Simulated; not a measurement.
**LiPd7: parallel and opposed starts**

Aim: find out whether LiPd7 carries moments, and which collinear order costs least.

Method: PBEsol; plane-wave spin-polarised DFT, collinear, default PAW files, self-consistent single point.

### Step 1. The structure

The structure is cubic, space group Fm-3m (No. 225). Conventional cell: a = 7.771 Å, b = 7.771 Å, c = 7.771 Å, α = 90.00°, β = 90.00°, γ = 90.00°. Nearest to Li lie 12 Pd at 2.75 Å. Nearest to Pd lie 12 Pd at 2.75 Å. Nearest to Pd lie 2 Li at 2.75 Å and 10 Pd at 2.75 Å. Farther neighbours are not listed.

Coordinates:

```cif
data_structure
_symmetry_space_group_name_H-M 'P 1'
_symmetry_Int_Tables_number 1
_cell_length_a 5.4952
_cell_length_b 5.4952
_cell_length_c 5.4952
_cell_angle_alpha 60.000
_cell_angle_beta 60.000
_cell_angle_gamma 60.000
_cell_volume 117.34
loop_
_atom_site_label
_atom_site_type_symbol
_atom_site_fract_x
_atom_site_fract_y
_atom_site_fract_z
_atom_site_occupancy
Li1 Li 0.00000 0.00000 0.00000 1
Pd2 Pd 0.50000 0.50000 0.50000 1
Pd3 Pd 0.00000 0.00000 0.50000 1
Pd4 Pd 0.50000 0.00000 0.50000 1
Pd5 Pd 0.00000 0.50000 0.50000 1
Pd6 Pd 0.50000 0.50000 0.00000 1
Pd7 Pd 0.00000 0.50000 0.00000 1
Pd8 Pd 0.50000 0.00000 0.00000 1
```

### Step 2. Order 1, typed as ferro +++++++

The first start has every moment pointing the same way.

The input, input.yaml:

```yaml
crystal:
  lattice:
    - [0.0, 3.88571957, 3.88571957]
    - [3.88571957, 0.0, 3.88571957]
    - [3.88571957, 3.88571957, 0.0]
  atoms:
    - { symbol: Li, position: [0.0, 0.0, 0.0] }
    - { symbol: Pd, position: [0.5, 0.5, 0.5], spin: 0.6 }
    - { symbol: Pd, position: [0.0, 0.0, 0.5], spin: 0.6 }
    - { symbol: Pd, position: [0.5, 0.0, 0.5], spin: 0.6 }
    - { symbol: Pd, position: [0.0, 0.5, 0.5], spin: 0.6 }
    - { symbol: Pd, position: [0.5, 0.5, 0.0], spin: 0.6 }
    - { symbol: Pd, position: [0.0, 0.5, 0.0], spin: 0.6 }
    - { symbol: Pd, position: [0.5, 0.0, 0.0], spin: 0.6 }
magnetization:
  spin_polarized: true
kpoints:
  mp_grid: { grid: [8, 8, 8] }
hamiltonian:
  xc: pbesol
scf:
  occupations: { method: fermi_dirac, width: 0.15 }
checkpoint:
  write: ground.run
  compress: false
  write_wavefunctions: false
  write_every: 100000
```

On the command line:

```
> dft run input.yaml --threads 4 --pin off --max-ram 8192MiB --backend cpu --events-out ev --progress --plain --runs-dir out
```

Numbers of over 12 decimals in the logs are rounded to 6 here.

The log of the run:

```text
band count auto-derived: 81 (N_el = 129.0; filled up to band 65; 80 by the electrons, moments and atoms)
Engine: dft, aarch64-unknown-linux-gnu
Pseudopotentials: kind: paw
Pseudopotential: Li, paw, valence charge 3, recommended cutoff 420 eV (normal), Li.paw
Pseudopotential: Pd, paw, valence charge 18, recommended cutoff 420 eV (normal), Pd.paw
Functional definition: PBEsol
  exchange = pbesol_x
  correlation = pbesol_c
Crystal: 8 atoms, lattice volume = 117.340 Å³
Basis set: ecut = 420 eV, 2277 PW (Γ)
Bands: 81, of which v1, the nominal top of the filled ones, is band 65 counted from 1 (64 counted from 0)
Symmetry: 48 space group operations
Space group: Fm-3m (ITA 225), of the structure as read, at distance tolerance 4.9e-5 Å
Magnetic group: BNS 225.116 (UNI 1618), of the structure as read, at distance tolerance 4.9e-5 Å
k-points: 29 of 512
Non-local potential: Li, projectors of the file, l = 0: 3, l = 1: 2, l = 2: 1
Non-local potential: Pd, projectors of the file, l = 0: 2, l = 1: 2, l = 2: 2, l = 3: 1
PAW form: soft (Blöchl's): semilocal exchange-correlation on the pseudo side does not see the compensation charge
PAW frozen core: Pd, regenerated for the run's functional, and the local potential with it (the file was generated under x = pbe(κ = 0.804, μ = 0.219515), c = pbe(β = 0.066725))
PAW one-centre angular grid: Li, 110 points (default); XC on 64 Gauss nodes
PAW one-centre angular grid: Pd, 590 points (default); XC on 64 Gauss nodes
Initial density: superposition of atomic densities (chi_scale 0.1, normalization cell, long waves kept (reshape's long-wave potential 0.00 eV rms))
Starting moments: Σ|m| = 4.2 μB on 7 of 8 sites
Initial wavefunctions: pseudopotential atomic-orbital guess
Functional: x = pbesol(κ = 0.804, μ = 0.123457), c = pbesol(β = 0.046)
SCF iter   1: F=—  HF=-48563.801571 eV  |F-HF|=—  |Δ(HF+E_count)|=         —  Δρ=1.16e-1 (↑1.16e-1 ↓8.16e-2)  dr2=5.48e1  dr2_m=5.65e-1  M=1.820 μB ∫|m|=1.936 μB  β_m=0.30  ethr=3.10e-3  ⟨swp⟩=5.1  Hψ=16798  notcnv=0  defer=107
preconditioner: auto → Kerker (q_TF=auto, 2.772 Å⁻¹)  [metal: Δε(μ)=0.008 eV  Ē_g=8.651 eV  σ=0.150 eV  W_gap=0.01  n_scr=50 (ndim 8)  ℏωp=28.9 eV  f_vac=0.000  D(μ)=8.95/eV (n_scr^D=112)]
spin=Collinear: Kerker preconditioning applied to the charge; magnetization (m = ρ↑ − ρ↓) channel mixes plain (no charge-response kernel on spin).
SCF iter   2: F=—  HF=-48554.992116 eV  |F-HF|=—  |Δ(HF+E_count)|=    8.81e0  Δρ=6.54e-2 (↑6.54e-2 ↓4.18e-2)  dr2=1.63e1  dr2_m=3.20e-1  M=1.654 μB ∫|m|=1.791 μB  β_m=0.30  ethr=3.10e-3  ⟨swp⟩=2.3  Hψ=9500  notcnv=0  defer=277
spin-set hold released at iteration 2 (site moments show no strong build): the magnetisation degrees of freedom join the quasi-Newton model from the next iteration; the mixer history was kept
SCF iter   3: F=—  HF=-48551.368273 eV  |F-HF|=—  |Δ(HF+E_count)|=    3.62e0  Δρ=2.39e-2 (↑1.99e-2 ↓2.39e-2)  dr2=1.31e0  dr2_m=2.05e-1  M=1.450 μB ∫|m|=1.593 μB  β_m=0.30  ethr=3.10e-3  ⟨swp⟩=2.5  Hψ=8337  notcnv=0  defer=290
SCF iter   4: F=—  HF=-48551.252413 eV  |F-HF|=—  |Δ(HF+E_count)|=   1.16e-1  Δρ=1.92e-2 (↑1.38e-2 ↓1.92e-2)  dr2=6.70e-1  dr2_m=1.37e-1  M=1.243 μB ∫|m|=1.382 μB  β_m=0.64  ethr=1.01e-3  ⟨swp⟩=1.0  Hψ=5435  notcnv=0  defer=291
SCF iter   5: F=—  HF=-48551.142230 eV  |F-HF|=—  |Δ(HF+E_count)|=   1.10e-1  Δρ=5.20e-3 (↑4.91e-3 ↓5.20e-3)  dr2=7.37e-2  dr2_m=1.85e-2  M=0.575 μB ∫|m|=0.672 μB  β_m=0.82  ethr=5.19e-4  ⟨swp⟩=2.3  Hψ=8236  notcnv=0  defer=291
SCF iter   6: F=—  HF=-48551.135166 eV  |F-HF|=—  |Δ(HF+E_count)|=   7.06e-3  Δρ=2.04e-3 (↑1.32e-3 ↓2.04e-3)  dr2=7.79e-3  dr2_m=2.15e-3  M=0.205 μB ∫|m|=0.249 μB  β_m=0.91  ethr=5.71e-5  ⟨swp⟩=2.0  Hψ=5784  notcnv=0  defer=291
SCF iter   7: F=—  HF=-48551.134595 eV  |F-HF|=—  |Δ(HF+E_count)|=   5.71e-4  Δρ=5.25e-4 (↑5.25e-4 ↓4.46e-4)  dr2=9.73e-4  dr2_m=4.60e-5  M=0.030 μB ∫|m|=0.039 μB  β_m=0.95  ethr=6.04e-6  ⟨swp⟩=2.1  Hψ=6567  notcnv=0  defer=291
SCF iter   8: F=—  HF=-48551.134594 eV  |F-HF|=—  |Δ(HF+E_count)|=   1.07e-6  Δρ=1.28e-4 (↑9.80e-5 ↓1.28e-4)  dr2=4.51e-5  dr2_m=3.64e-6  M=0.007 μB ∫|m|=0.009 μB  β_m=0.98  ethr=7.54e-7  ⟨swp⟩=1.8  Hψ=6291  notcnv=0  defer=291
SCF iter   9: F=—  HF=-48551.134597 eV  |F-HF|=—  |Δ(HF+E_count)|=   3.81e-6  Δρ=2.69e-5 (↑2.55e-5 ↓2.69e-5)  dr2=3.01e-6  dr2_m=4.31e-8  M=0.001 μB ∫|m|=0.001 μB  β_m=0.99  ethr=3.50e-8  ⟨swp⟩=2.3  Hψ=7014  notcnv=0  defer=310
SCF iter  10: F=—  HF=-48551.134597 eV  |F-HF|=—  |Δ(HF+E_count)|=   4.68e-7  Δρ=8.72e-6 (↑8.72e-6 ↓5.97e-6)  dr2=1.85e-7  dr2_m=2.65e-8  M=0.001 μB ∫|m|=0.001 μB  β_m=0.99  ethr=2.33e-9  ⟨swp⟩=1.8  Hψ=5212  notcnv=0  defer=310
SCF iter  11: F=—  HF=-48551.134597 eV  |F-HF|=—  |Δ(HF+E_count)|=   2.34e-8  Δρ=3.71e-6 (↑2.04e-6 ↓3.71e-6)  dr2=1.88e-8  dr2_m=7.32e-9  M=0.000 μB ∫|m|=0.000 μB  β_m=1.00  ethr=7.75e-11  ⟨swp⟩=2.0  Hψ=8708  notcnv=0
SCF iter  12: F=—  HF=-48551.134597 eV  |F-HF|=—  |Δ(HF+E_count)|=  7.86e-10  Δρ=1.32e-6 (↑1.32e-6 ↓1.14e-6)  dr2=6.29e-9  dr2_m=7.13e-10  M=0.000 μB ∫|m|=0.000 μB  β_m=1.00  ethr=1.46e-11  ⟨swp⟩=2.0  Hψ=8639  notcnv=0
SCF iter  13: F=-48551.134597 eV  HF=-48551.134597 eV  |F-HF|=6.34e-9  |Δ(HF+E_count)|=  1.16e-10  Δρ=1.13e-6 (↑9.52e-7 ↓1.13e-6)  dr2=6.87e-9  dr2_m=1.02e-10  M=0.000 μB ∫|m|=0.000 μB  ethr=4.88e-12  ⟨swp⟩=2.0  Hψ=8732  notcnv=0
SCF 1 converged in 13 iterations: F = -48551.134597 eV  dr2 = 6.87e-9
  greatest PAW one-centre occupation: 1.000 electrons in one spin orbital (limit 2), on the Li atom at site 0 (counted from 0), in its partial waves of l = 0
WARN: the starting moments were not kept: the SCF closed with an absolute magnetisation of 5.1e-5 μB, where they sum to 4.2 μB in size (7 sites). That is at most 0.1 of that sum. Measured as dr2_m measures the in/out step, that magnetisation stands 2.7e-10 eV from none, at or under the dr2_threshold of 1.0e-7 eV: it is no larger than a step whose dr2_m would equal this threshold. The system may hold no moment; this S [...]
SCF converged after 13 iterations
Magnetization: 0.0000 μB (64.5000 up, 64.5000 down)
Absolute magnetization: 0.0001 μB (∫|ρ↑−ρ↓|, with the PAW one-centre terms)
Spin contamination: 0.0000 ħ² per cell (⟨S²⟩ above its minimum at these occupations)
Per-site moments (μB) at R_I (Å): [(-5.250259461853669e-7, 1.133393), (6.2489835195664175e-6, 1.133393), (6.7479574510947215e-6, 1.133393), (6.74795745103939e-6, 1.133393), (6.74795745108995e-6, 1.133393), (6.747957451308715e-6, 1.133393), (6.747957451039757e-6, 1.133393), (6.747957450975092e-6, 1.133393)]
Free energy (F): -48551.134597 eV
Harris-Foulkes:  -48551.134597 eV  (|F-HF|=6.34e-9)
Internal energy: -48550.432092 eV  (E = F + TS)
E sigma→0 (E₀):  -48550.783344 eV
Entropy (-TS):   -0.702505 eV (-87.813 meV/atom)
Fermi energy:    17.441683 eV
--- Per-component energies (eV) ---
  E_band       = -1290.368950
  E_kinetic    = 3615.924328
  E_local      = -13971.695183  (includes V_loc(G=0)·N_el)
  E_nonlocal   = 1500.927931
  E_hartree    = 5687.468268
  E_xc         = -1183.786826
  E_vxc        = -1491.139561  (∫ρ·V_xc dr)
  E_paw        = -25813.401702  (= ΣΔE_a)
  E_vpaw       = -2319.321849  (= ΣTr[D̂ρ^β])
  E_aug_tail   = 0.001567  (compensation charges beyond the density's cutoff)
  E_ewald      = -18387.988144
  E_core_change = 2.117669  (= ΣΔE_core)
  E_smearing   = -0.702505  (= −TS)
  E_closure    = -0.000000  (closes the sum)
  Σ components = -48551.134597   (vs F -48551.134597, Δ=0.00e0)
```

Elapsed: 12 s, on 4 threads of Arm Neoverse V1, shared host; peak memory 0.72 GiB; 46 s of CPU time.

The site moment vanishes on all atoms.

The run ends non-magnetic by the rule used here (no moment over 0.15 μB; the largest is 0.000).

### Step 3. Run 2 (ferri ++−−+−−)

Opposed moments come next; the k mesh has the same density, so that energies compare.

input.yaml, the sections that differ from step 2:

```yaml
crystal:
  lattice:
    - [0.0, 3.88571957, 3.88571957]
    - [3.88571957, 0.0, 3.88571957]
    - [3.88571957, 3.88571957, 0.0]
  atoms:
    - { symbol: Li, position: [0.0, 0.0, 0.0] }
    - { symbol: Pd, position: [0.5, 0.5, 0.5], spin: 0.6 }
    - { symbol: Pd, position: [0.0, 0.0, 0.5], spin: 0.6 }
    - { symbol: Pd, position: [0.5, 0.0, 0.5], spin: -0.6 }
    - { symbol: Pd, position: [0.0, 0.5, 0.5], spin: -0.6 }
    - { symbol: Pd, position: [0.5, 0.5, 0.0], spin: 0.6 }
    - { symbol: Pd, position: [0.0, 0.5, 0.0], spin: -0.6 }
    - { symbol: Pd, position: [0.5, 0.0, 0.0], spin: -0.6 }
# magnetization, kpoints, hamiltonian, scf, checkpoint: as in step 2
```

The log of the run:

```text
[...]
Crystal: 8 atoms, lattice volume = 117.340 Å³
Basis set: ecut = 420 eV, 2277 PW (Γ)
Bands: 81, of which v1, the nominal top of the filled ones, is band 65 counted from 1 (64 counted from 0)
Symmetry: 16 space group operations
[...]
k-points: 59 of 512
[...]
Starting moments: Σ|m| = 4.2 μB on 7 of 8 sites
[...]
SCF iter   1: F=—  HF=-48563.731751 eV  |F-HF|=—  |Δ(HF+E_count)|=         —  Δρ=1.04e-1 (↑1.01e-1 ↓1.04e-1)  dr2=5.50e1  dr2_m=9.85e-1  M=-0.169 μB ∫|m|=1.128 μB  β_m=0.30  ethr=3.10e-3  ⟨swp⟩=5.1  Hψ=34427  notcnv=0  defer=339
[...]
SCF iter   7: F=—  HF=-48551.119788 eV  |F-HF|=—  |Δ(HF+E_count)|=   5.18e-3  Δρ=6.84e-3 (↑6.84e-3 ↓6.81e-3)  dr2=1.96e-3  dr2_m=4.87e-2  M=-0.115 μB ∫|m|=0.266 μB  β_m=0.30  ethr=3.75e-5  ⟨swp⟩=2.0  Hψ=13468  notcnv=0  defer=606
[...]
spin-set hold released at iteration 7 (site moments contracting): the magnetisation degrees of freedom join the quasi-Newton model from the next iteration; the mixer history was flushed
SCF iter   8: F=—  HF=-48551.125051 eV  |F-HF|=—  |Δ(HF+E_count)|=   5.26e-3  Δρ=5.36e-3 (↑5.30e-3 ↓5.36e-3)  dr2=1.32e-3  dr2_m=2.97e-2  M=-0.101 μB ∫|m|=0.212 μB  β_m=0.65  ethr=1.52e-6  ⟨swp⟩=2.4  Hψ=15206  notcnv=0  defer=606
[...]
SCF iter  17: F=-48551.134597 eV  HF=-48551.134597 eV  |F-HF|=0.00e0  |Δ(HF+E_count)|=  2.18e-10  Δρ=1.49e-7 (↑1.49e-7 ↓9.43e-8)  dr2=4.97e-11  dr2_m=5.86e-12  M=-0.000 μB ∫|m|=0.000 μB  ethr=1.54e-12  ⟨swp⟩=2.1  Hψ=17404  notcnv=0
SCF 1 converged in 17 iterations: F = -48551.134597 eV  dr2 = 4.97e-11
[...]
SCF converged after 17 iterations
Magnetization: -0.0000 μB (64.5000 up, 64.5000 down)
Absolute magnetization: 0.0000 μB (∫|ρ↑−ρ↓|, with the PAW one-centre terms)
[...]
Per-site moments (μB) at R_I (Å): [(1.0434425398337119e-7, 1.133393), (-1.3093028782375614e-6, 1.133393), (-1.1826305262357675e-6, 1.133393), (-1.3828627180716416e-6, 1.133393), (-1.3828627178644065e-6, 1.133393), (-1.1826305257560203e-6, 1.133393), (-1.3828627178987467e-6, 1.133393), (-1.3828627178127858e-6, 1.133393)]
Free energy (F): -48551.134597 eV
[...]
Internal energy: -48550.432093 eV  (E = F + TS)
E sigma→0 (E₀):  -48550.783345 eV
Entropy (-TS):   -0.702504 eV (-87.813 meV/atom)
Fermi energy:    17.441690 eV
[...]
```

The job ended after 29 s (4 threads; peak memory 1 GiB).

The site moment vanishes on all atoms.

The run ends non-magnetic by the rule used here (no moment over 0.15 μB; the largest is 0.000).

### Step 4. Outcome

```json
{"lowest state found": "non-magnetic", "starts that kept a moment": "0 of 2"}
```

What this shows: None of the 2 starts keeps a moment, so these runs find no magnetism at this level; orders in larger cells may still exist. The runs' energies spread over under 0.001 meV an atom.

Caveats: Only free energies at a smearing of 0.15 eV are compared; with states at the Fermi level the differences shift at zero width. Only 1 distinct collinear end states were compared; further patterns, canted and longer-period orders are not in the ranking. The cell is a computed entry of a database, at its computed volume; whether it is the phase that this substance takes at low temperature was not checked, so the results belong to this structure alone.

[Logs and program files are shortened in this print: banners, set-up blocks, solver, clock and traceback lines can be left out without a mark of their own.]

[Logs are printed without paths, hosts, clocks, repeated set-up lines and the standing remarks that a program may print on its own settings, such as how far it seeks lower states.]

[Hosts, paths, dates, database ids (printed as entryN), source tags and the programs' standing remarks are cut or masked in the printed files.]

[Where a cell is said to come from a database of computed structures, the database is the Materials Project.]
